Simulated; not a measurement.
# Formation energy and levels of the substitutional impurity Rb_K in KS (P-62m), part 2 of 2

Aim: at which Fermi levels does Rb_K in KS (P-62m) change its charge? The model is a cell of 24 host atoms with 1 K taken out and 1 Rb put in.

Place-levels on PBEsol runs: charge-transition levels and formation energies with image-charge correction and potential alignment at the atomic sites; PAW set soft_1.

So far. Step 7 (Levels against the band edges, PBEsol, k-mesh 1x1x1 …): Under PBEsol the gap is 1.42 eV, (+1/0) -0.05 (outside the gap) (with band filling), (0/−1) 1.57 (outside the gap) (with band filling) eV; the stage before (PBEsol, at other k-points) gave a gap of 1.42 eV and levels within 0.15 eV of these.

## Step 8: Placing the levels, PBEsol, k-mesh 2x2x2 Gamma

The energy is taken again at a 2×2×2 Γ-centred mesh, on the same structure.

File qm1_M1.s3/input.yaml:

```yaml
crystal:
  checkpoint: "../qm1_M1.relax.run"
  host: checkpoint
total_charge: -1
basis:
  ecutwfc: 420
  xc_grid: 2
hamiltonian:
  xc: pbesol
  pseudopotentials: { kind: paw, paw: { folder: soft_1 }, xc_functional: pbe }
kpoints:
  mp_grid: { grid: [2, 2, 2] }
magnetization:
  spin_polarized: true
  initial_magnetization: 1
  spin_locking: { lock_magnetization: hard }
scf:
  occupations: { method: fermi_dirac, width: 0.01 }
  max_iter: 80
output:
  forces: true
  eigenvalues: true
  charged_corrections:
    epsilon: [2.94, 2.94, 3.85]
    static_epsilon: [5.17, 5.17, 7.31]
    defect_position: [0.345182, 0.654818, 0.654818]
checkpoint:
  read: "../qm1_M1.relax.run"
  write: "../qm1_M1.s3.run"
  compress: false
  write_wavefunctions: false
  write_every: 100000
```

Wall time 36 s (4 threads of Arm Neoverse V1, shared host); peak memory 2.4 GiB.

File levels.s3.yaml:

```yaml
host:
  run: host.s3.run
  levels_from: { run: edges.s3.run }
states: [qm1_M1.s3.run, q0.s3.run, qp1_M1.s3.run]
geometry_from:
  qm1_M1.s3.run: qm1_M1.relax.run
  q0.s3.run: q0.relax.run
  qp1_M1.s3.run: qp1_M1.relax.run
  host.s3.run: host.relax.run
chemical_potentials:
  K:
    energy: -1516.030681
    dataset: <sha256 of the dataset>
  Rb:
    energy: -3217.00548
    dataset: <sha256 of the dataset>
```

On the command line:

```
$ dft place-levels levels.s3.yaml -- --threads 4 --pin off --max-ram 15073MiB
```

Run time: 0.17 s. Hardware: 4 threads.

Under PBEsol the gap is 1.42 eV, (+1/0) 0.00 (with band filling), (0/−1) 1.83 (outside the gap) eV; the stage before (PBEsol, at other k-points) gave a gap of 1.42 eV and levels within 0.26 eV of these.

## Step 9: Placing the levels, PBEsol, k-mesh 3x3x3 Gamma

The energy is taken again at a 3×3×3 Γ-centred mesh, on the same structure.

qm1_M1.s4/input.yaml, as its differences from qm1_M1.s3/input.yaml of step 8:

```diff
@@ -11,3 +11,3 @@
 kpoints:
-  mp_grid: { grid: [2, 2, 2] }
+  mp_grid: { grid: [3, 3, 3] }
 magnetization:
@@ -28,3 +28,3 @@
   read: "../qm1_M1.relax.run"
-  write: "../qm1_M1.s3.run"
+  write: "../qm1_M1.s4.run"
   compress: false
```

Wall time 2.1 min (4 threads); peak memory 2.9 GiB; 8.1 min of CPU time.

File levels.s4.yaml:

```yaml
host:
  run: host.s4.run
  levels_from: { run: edges.s4.run }
states: [qm1_M1.s4.run, q0.s4.run, qp1_M1.s4.run]
geometry_from:
  qm1_M1.s4.run: qm1_M1.relax.run
  q0.s4.run: q0.relax.run
  qp1_M1.s4.run: qp1_M1.relax.run
  host.s4.run: host.relax.run
chemical_potentials:
  K:
    energy: -1516.030681
    dataset: <sha256 of the dataset>
  Rb:
    energy: -3217.00548
    dataset: <sha256 of the dataset>
```

On the command line:

```
$ dft place-levels levels.s4.yaml -- --threads 4 --pin off --max-ram 15073MiB
```

Wall time 0.18 s (4 threads).

Under PBEsol the gap is 1.42 eV, (+1/0) 0.00 (with band filling), (0/−1) 1.77 (outside the gap) (with band filling) eV; the stage before (PBEsol, at other k-points) gave a gap of 1.42 eV and levels within 0.07 eV of these.

## Step 10: Side by side

Levels between neighbouring charges, in eV above each run's own valence top:

```csv
,gap (eV),(+1/0),(0/−1),CPU time a state at this stage (restarts are quicker than cold starts)
"PBEsol, 2×2×2 shifted mesh",1.42,-0.02,1.71,2.5 min
k-mesh 1x1x1 Gamma,1.42,-0.01,1.48,7.3 s
k-mesh 1x1x1 quarter point,1.42,-0.03,1.72,38 s
k-mesh 1x1x1 zone corner,1.42,-0.05,1.57,26 s
k-mesh 2x2x2 Gamma,1.42,0.00,1.83,1.8 min
k-mesh 3x3x3 Gamma,1.42,0.00,1.77,6.9 min
```

Cost of the single points in the series (mean over the states), on Arm Neoverse V1, shared host:

```
                   setting  threads  wall time  peak memory (GiB)  SCF cycles  plane waves
        k-mesh 1x1x1 Gamma        4      2.1 s               0.83           2        13781
k-mesh 1x1x1 quarter point        4      9.8 s                1.2           9        13781
  k-mesh 1x1x1 zone corner        4        7 s                1.1          16        13781
        k-mesh 2x2x2 Gamma        4       28 s                2.4          11        13781
        k-mesh 3x3x3 Gamma        4    1.8 min                2.9           9        13781
```

## Step 11: Results

```
gap of the host                                                          : 1.42 eV (PBEsol)
level (plus 1/0)                                                         : 0.02 eV below the valence top (-0.39 eV above the valence top without the band-filling term)
level (0/minus 1)                                                        : 1.71 eV above the valence top, past the conduction bottom
lowest of the charges placed, just above the valence top (0.02 eV)       : 0
lowest of the charges placed, just below the conduction bottom (0.02 eV) : 0
lowest formation energy at mid-gap of the charges run, K-rich            : 0.10 eV
lowest formation energy at mid-gap of the charges run, S-rich            : -1.81 eV
```

Of the charges placed (−1, 0 and +1), 0 is the lowest from 0.02 eV above the valence top to 0.02 eV below the conduction bottom, a gap of 1.42 eV. States placed: +1 at 1 μB; 0 at 0 μB; −1 at 1 μB. Other spin states or structures, where not listed, weren't placed. The program finds carriers beyond a band edge of the host and adds a band-filling term at charge +1 (-0.37 eV); steps to such a charge show no bound level, and a defect level inside a band would be read the same way. Against the last setting (k-mesh 3x3x3 Gamma) the levels differ by up to 0.28 eV at k-mesh 1x1x1 Gamma, 0.04 eV at k-mesh 1x1x1 quarter point, 0.19 eV at k-mesh 1x1x1 zone corner, 0.07 eV at k-mesh 2x2x2 Gamma; coarse members of the series are not the defect's levels. Rb is taken at its element; compounds, which aren't counted here, bound the chemical potentials and would shift these formation energies. The lowest formation energy (S-rich) is negative across the gap, so the defect would form by itself: these chemical potentials lie beyond what competing compounds allow, or the host is unstable against it. Going from the zone centre alone to a 2×2×2 shifted mesh moves the levels that carry no band-filling term by up to 0.23 eV and formation energies against the elements by up to 0.22 eV; band-filling terms, which differ between samplings, are in these energies. The program doubts the alignment of potentials for at least one state, a sign that the cell is small. Keep in mind: the images are only 8.5 Å apart; PBEsol makes the gap too small and tends to spread out bound carriers; force components of up to 0.22 eV/Å remain in a run at the final settings.

[Logs are printed without paths, hosts, clocks, repeated set-up lines and the standing remarks that a program may print on its own settings, such as how far it seeks lower states.]

[Hosts, paths, dates, database ids (printed as entryN), source tags and the programs' standing remarks are cut or masked in the printed files.]

[Where a table of states has a column of steps, it counts the stored structures, which are thinned; the runs took as many ionic steps or more.]

[A defect's name tells the site on which it was built; relaxed atoms can leave that site.]

[For some hosts the program warned that the k-mesh of the response run may be too coarse for force constants and the static dielectric constant; such warnings are not shown here.]
